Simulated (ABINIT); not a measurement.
# A GW chain in ABINIT: LaWN3 (R3m), part 2 of 2

Aim: the G0W0 gap of LaWN3 (R3m) on PBEsol, step by step.

ABINIT 10.8.3; PBEsol and many-body steps on it, plane waves. Known limits of the many-body steps: not at the basis limit; no spin-orbit coupling; coarse k mesh.

So far. Step 2 (Ground state): The gap is indirect, with the least direct gap 1.09 eV higher. Step 3 (Empty states on the mesh, 2×2×2 mesh, 69 bands): On this mesh the gap is 0.899 eV. The earlier step found 0.682 eV, so this mesh misses an edge.

**4. Screening, 2×2×2 mesh, 63 bands, screening to 106.1 eV**

The RPA dielectric matrix is built and inverted for each q.

This step: RPA screening on PBEsol, plane waves, norm-conserving pseudopotentials.

The input, run.abi:

```
acell 3*1.0 Angstrom
rprim 
  2.851274172693 1.646183911121 2.354208060912
  -2.851274172693 1.646183911121 2.354208060912
  -0.000000000000 -3.292367822292 2.354208060877
ntypat 3
znucl 57 74 7
natom 5
typat 1 2 3 3 3
xred 
  0.045418000000 0.045418000000 0.045418000000
  0.550814000000 0.550814000000 0.550814000000
  0.086918000000 0.595930000000 0.595930000000
  0.595930000000 0.595930000000 0.086918000000
  0.595930000000 0.086918000000 0.595930000000
pp_dirpath "pseudos"
pseudos "La.upf, W.upf, N.upf"
ecut 50
ngkpt 2 2 2
nshiftk 1
shiftk 0 0 0
kptopt 1
chksymbreak 0
istwfk *1
occopt 1
irdwfk 1
optdriver 3
nband 63
ecuteps 3.9
inclvkb 2
awtr 1
symchi 1
indata_prefix "in"
outdata_prefix "out"
tmpdata_prefix "tmp"
```

Run with:

```sh
$ OMP_NUM_THREADS=1 mpirun -n 8 abinit run.abi > log
```

Numbers of over 12 decimals in the logs are rounded to 6 here.

What it wrote:

```text
.Version 10.8.3 of ABINIT. v10.8.2 released Aug 2026.

 Symmetries : space group R3 m (#160); Bravais hR (rhombohedral)
[... echo of the input left out ...]
== DATASET  1 ==================================================================
-   mpi_nproc: 8, omp_nthreads: 1 (-1 if OMP is not activated)

--- !DatasetInfo
iteration_state: {dtset: 1, }
dimensions: {natom: 5, nkpt: 4, mband: 63, nsppol: 1, nspinor: 1, nspden: 1, mpw: 7604, }
cutoff_energies: {ecut:  50.0, pawecutdg:  -1.0, }
electrons: {nelect:   4.00000000E+01, charge:   0.00000000E+00, occopt:   1.00000000E+00, tsmear:   1.00000000E-02, }

 SCREENING: Calculation of the susceptibility and dielectric matrices

 Based on a program developped by R.W. Godby, V. Olevano, G. Onida, and L. Reining.
 Incorporated in ABINIT by V. Olevano, G.-M. Rignanese, and M. Torrent.
.Using double precision arithmetic ; gwpc =  8

[... cell and pseudopotentials left out ...]
--------------------------------------------------------------------------------

 ==== K-mesh for the wavefunctions ====
 Number of points in the irreducible wedge :     4
[... list of points left out ...]
 Together with  6 symmetry operations and time-reversal symmetry
 yields     8 points in the full Brillouin Zone.

 ==== Q-mesh for the screening function ====
 Number of points in the irreducible wedge :     4
[... list of points left out ...]
 Together with  6 symmetry operations and time-reversal symmetry
 yields     8 points in the full Brillouin Zone.

 setmesh: FFT mesh size selected  =    32x   32x   32
          total number of points  =        32768

 vcoul_init : cutoff-mode = AUXILIARY_FUNCTION
 q-points for optical limit:   1
     1)      0.000010    0.000020    0.000030

- screening: taking advantage of time-reversal symmetry
- Maximum band index for partially occupied states nbvw = 20
- Remaining bands to be divided among processors   nbcw = 43
- Number of bands treated by each node ~5

 Number of electrons calculated from density =   40.0000; Expected =   40.0000
 average of density, n =  0.089403
 r_s =    1.3874
 omega_plasma =   28.8423 [eV]

 calculating chi0 at frequencies [eV] :
  1    0.000000E+00    0.000000E+00
  2    0.000000E+00    2.884235E+01

--------------------------------------------------------------------------------
  q-point number  1        q = ( 0.000000, 0.000000, 0.000000) [r.l.u.]
--------------------------------------------------------------------------------
[... chi0 elements left out ...]
 For q-point:  0.000010 0.000020 0.000030
  dielectric constant =   9.5215
  dielectric constant without local fields =  10.7147

  Average fulfillment of the sum rule on Im[epsilon] for q-point    1 :     43.58  [%]
[... wings left out ...]
  q-point number  2        q = ( 0.500000, 0.000000, 0.000000) [r.l.u.]
--------------------------------------------------------------------------------
[... chi0 elements left out ...]
  Average fulfillment of the sum rule on Im[epsilon] for q-point    2 :     58.70  [%]

 [... 2 further q-points ...]
```

It took 16 s on 8 MPI ranks of Intel Xeon Platinum 8375C at 2.90GHz (Ice Lake), shared host; peak memory 1.5 GiB.

Numbers from this step:

| Quantity | Value |
| --- | --- |
| ε∞ with local fields, on this mesh, along the program's q direction | 9.521 |
| the same without local fields | 10.71 |
| plasma frequency | 28.84 eV |
| plane waves in the screening matrix | 171 |

Local fields lower ε∞ by 11 %. On a Γ-centred mesh this coarse the value itself is usually too large, while a short band sum pulls it down.

**5. Self-energy, 2×2×2 mesh, 63 bands, screening to 106.1 eV**

The self-energy is evaluated for the states that the input lists, and the levels follow from it, in one-shot runs by the linearised quasiparticle equation.

This step: G0W0 on PBEsol, plane waves, norm-conserving pseudopotentials.

run.abi: that of step 4 with these lines changed.

```diff
@@ -26,8 +26,17 @@
 irdwfk 1
-optdriver 3
+optdriver 4
 nband 63
+gwcalctyp 0
+ecutsigx 50
+symsigma 1
+nkptgw 2
+kptgw 
+  0.5000000000 0.5000000000 0.5000000000
+  0.0000000000 0.0000000000 0.0000000000
+bdgw 
+  18 22
+  19 22
 ecuteps 3.9
-inclvkb 2
-awtr 1
-symchi 1
+irdscr 1
+ppmodel 1
 indata_prefix "in"
```

What it wrote:

```text
.Version 10.8.3 of ABINIT. v10.8.2 released Aug 2026.

 Symmetries : space group R3 m (#160); Bravais hR (rhombohedral)
[... echo of the input left out ...]
== DATASET  1 ==================================================================
-   mpi_nproc: 8, omp_nthreads: 1 (-1 if OMP is not activated)

--- !DatasetInfo
iteration_state: {dtset: 1, }
dimensions: {natom: 5, nkpt: 4, mband: 63, nsppol: 1, nspinor: 1, nspden: 1, mpw: 7604, }
cutoff_energies: {ecut:  50.0, pawecutdg:  -1.0, }
electrons: {nelect:   4.00000000E+01, charge:   0.00000000E+00, occopt:   1.00000000E+00, tsmear:   1.00000000E-02, }

 SIGMA: Calculation of the GW corrections

 Based on a program developped by R.W. Godby, V. Olevano, G. Onida, and L. Reining.
 Incorporated in ABINIT by V. Olevano, G.-M. Rignanese, and M. Torrent.
.Using double precision arithmetic ; gwpc =  8

[... cell and pseudopotentials left out ...]
--------------------------------------------------------------------------------

 ==== K-mesh for the wavefunctions ====
 Number of points in the irreducible wedge :     4
[... list of points left out ...]
 Together with  6 symmetry operations and time-reversal symmetry
 yields     8 points in the full Brillouin Zone.

 ==== Q-mesh for screening function ====
 Number of points in the irreducible wedge :     4
[... list of points left out ...]
 Together with  6 symmetry operations and time-reversal symmetry
 yields     8 points in the full Brillouin Zone.

 vcoul_init : cutoff-mode = AUXILIARY_FUNCTION
 q-points for optical limit:   1
     1)      0.000010    0.000020    0.000030
 setmesh: FFT mesh size selected  =    50x   50x   50
          total number of points  =       125000

 Number of electrons calculated from density =   40.0000; Expected =   40.0000
 average of density, n =  0.089403
 r_s =    1.3874
 omega_plasma =   28.8423 [eV]

 === KS Band Gaps ===
  >>>> For spin  1
   Minimum direct gap =   2.2320 [eV], located at k-point      :   0.0000  0.0000  0.0000
   Fundamental gap    =   0.8986 [eV], Top of valence bands at :   0.5000  0.5000  0.5000
                                       Bottom of conduction at :   0.0000  0.0000  0.0000
 SIGMA fundamental parameters:
 PLASMON POLE MODEL  1
 number of plane-waves for SigmaX                 7551
 number of plane-waves for SigmaC and W            171
 number of plane-waves for wavefunctions          7551
 number of bands                                    63
 number of independent spin polarizations            1
 number of spinorial components                      1
 number of k-points in IBZ                           4
 number of q-points in IBZ                           4
 number of symmetry operations                       6
 number of k-points in BZ                            8
 number of q-points in BZ                            8
 number of frequencies for dSigma/dE                 9
 frequency step for dSigma/dE [eV]                0.25
 number of omega for Sigma on real axis              0
 max omega for Sigma on real axis  [eV]           0.00
 zcut for avoiding poles [eV]                     0.10

 EPSILON^-1 parameters (SCR file):
 dimension of the eps^-1 matrix on file            171
 dimension of the eps^-1 matrix used               171
 number of plane-waves for wavefunctions          7551
 number of bands                                    63
 number of q-points in IBZ                           4
 number of frequencies                               2
 number of real frequencies                          1
 number of imag frequencies                          1

 matrix elements of self-energy operator (all in [eV])

 Perturbative Calculation

--- !SelfEnergy_ee
iteration_state: {dtset: 1, }
kpoint     : [   0.500,    0.500,    0.500, ]
spin       : 1
KS_gap     :    2.760
QP_gap     :    5.349
Delta_QP_KS:    2.589
data: !SigmaeeData |
     Band     E0 <VxcDFT>   SigX SigC(E0)      Z dSigC/dE  Sig(E)    E-E0       E
       18  10.319 -16.750 -18.945   3.392   0.775  -0.290 -15.822   0.928  11.247
       19  10.319 -16.750 -18.945   3.392   0.775  -0.290 -15.822   0.928  11.247
       20  10.638 -16.883 -18.957   3.322   0.775  -0.291 -15.916   0.967  11.605
       21  13.398 -15.923  -4.291  -7.032   0.773  -0.293 -12.366   3.556  16.954
       22  13.398 -15.923  -4.291  -7.032   0.773  -0.293 -12.366   3.556  16.954

--- !SelfEnergy_ee
iteration_state: {dtset: 1, }
kpoint     : [   0.000,    0.000,    0.000, ]
spin       : 1
KS_gap     :    2.232
QP_gap     :    2.956
Delta_QP_KS:    0.724
data: !SigmaeeData |
     Band     E0 <VxcDFT>   SigX SigC(E0)      Z dSigC/dE  Sig(E)    E-E0       E
       19   9.305 -17.085 -19.616   3.665   0.785  -0.274 -16.195   0.890  10.195
       20   9.305 -17.085 -19.616   3.665   0.785  -0.274 -16.195   0.890  10.195
       21  11.537 -16.158 -11.646  -2.494   0.800  -0.250 -14.543   1.614  13.151
       22  11.537 -16.158 -11.646  -2.494   0.800  -0.250 -14.543   1.614  13.151

== END DATASET(S) ==============================================================
================================================================================

 -outvars: echo values of variables after computation  --------
           etotal      0.0000000000E+00
            nband          63
             nkpt           4
          spgroup         160
 [... the other variables as echoed above ...]

 Calculation completed.
```

Elapsed: 7.2 s, on 8 MPI ranks; peak memory 0.97 GiB; 45 s of CPU time.

This step gave:

- G0W0 gap on the points computed: 1.546 eV
- starting gap on the mesh: 0.8985 eV
- k of the valence top: 0.5, 0.5, 0.5
- k of the conduction bottom: 0, 0, 0
- Z at the valence top: 0.775
- Z at the conduction bottom: 0.8
- least direct G0W0 gap on the computed points: 2.956 eV

The gap on the mesh goes from 0.90 eV to 1.55 eV, a correction of +0.65 eV. The start differs from the 0.68 eV found before because the two sample other k points.

Limits: finite bands, cutoff and mesh; no spin-orbit coupling; coarse k mesh. v1 is the top filled band, c1 the lowest empty one. Levels before and after the correction, in eV, zero at the valence-band top of each column:

|  | conduction bottom | valence top |
| --- | --- | --- |
| Kohn-Sham | 0.90 | 0.00 |
| G0W0 | 1.55 | 0.00 |

|  | level | energy (eV) |
| --- | --- | --- |
| Kohn-Sham | (0.5 0.5 0.5) v3-v2 | -0.319 |
| Kohn-Sham | (0.5 0.5 0.5) v1 | 0.000 |
| Kohn-Sham | (0.5 0.5 0.5) c1-c2 | 2.760 |
| Kohn-Sham | Γ v2-v1 | -1.333 |
| Kohn-Sham | Γ c1-c2 | 0.899 |
| G0W0 | (0.5 0.5 0.5) v3-v2 | -0.358 |
| G0W0 | (0.5 0.5 0.5) v1 | 0.000 |
| G0W0 | (0.5 0.5 0.5) c1-c2 | 5.349 |
| G0W0 | Γ v2-v1 | -1.410 |
| G0W0 | Γ c1-c2 | 1.546 |

**6. Where the time went**

Times are wall times on the hardware named with each run, good to a factor of about two.

| step | time | share | memory (GiB) |
| --- | --- | --- | --- |
| ground state | 2.6 min | 70 % | 0.83 |
| empty states on the mesh | 42 s | 19 % | 0.36 |
| screening | 16 s | 7 % | 1.5 |
| self-energy | 7.2 s | 3 % | 0.97 |

**7. Summary of results**

```yaml
pbesol_gap: 0.68 eV, indirect
g0w0_gap_on_the_mesh: 1.55 eV
g0w0_gap_over_the_zone_rigid_shift: 1.33 eV
gw_settings: 2×2×2 mesh, 63 bands, screening to 106.1 eV, Godby-Needs plasmon pole
known_limits: not at the basis limit; no spin-orbit coupling; coarse k mesh
```

What this shows: G0W0 moves the gap on the mesh from 0.90 eV to 1.55 eV (+0.65 eV), with Z of 0.78 and 0.80 at the edges. The mesh misses the band edges by 0.22 eV in all; a rigid shift gives 1.33 eV for the zone. Local fields lower the RPA ε∞ on this mesh from 10.71 to 9.52; a Γ-centred mesh this coarse tends to raise both, most where the direct gap is narrow, while a short band sum lowers them. Only 2 of the mesh's irreducible points were corrected, so a valley elsewhere could overtake. The dearest step here is «ground state». Bands and cutoff are finite, so the gap is not at the basis limit. The miss can reach some tenths of an eV and take either sign; the mesh is an error of its own. In the G0W0 run levels were corrected at 2 k points alone, so a gap called «on the mesh» is the least over those, and an edge elsewhere would be missed. A denser mesh or path gives a starting gap of 0.68 eV: the GW mesh misses a band edge, so its gaps are not the fundamental one. The 2×2×2 mesh is coarse for this cell, which bears on the long-range parts of exchange and screening. The many-body steps are scalar-relativistic: spin-orbit coupling is not in them.

[Paths, hosts, dates, memory and timing lines, banners, echoed tables and standing remarks are left out of the program output.]

[Logs are printed without paths, hosts, clocks, repeated set-up lines and the standing remarks that a program may print on its own settings, such as how far it seeks lower states.]

[Runs of the session that timed out or met a known fault of the program may be left out.]

[Hosts, paths, dates, database ids (printed as entryN), source tags and the programs' standing remarks are cut or masked in the printed files.]

[G0W0 gaps are taken among the corrected bands and points alone; a level outside them can change the order at an edge.]

[Where the unnamed code stands beside ABINIT at settings called matched, ABINIT's density can come from a denser mesh and the files from another edition; pairs whose starting gaps differed by over 0.03 eV were left out, so agreement reads better than it is.]
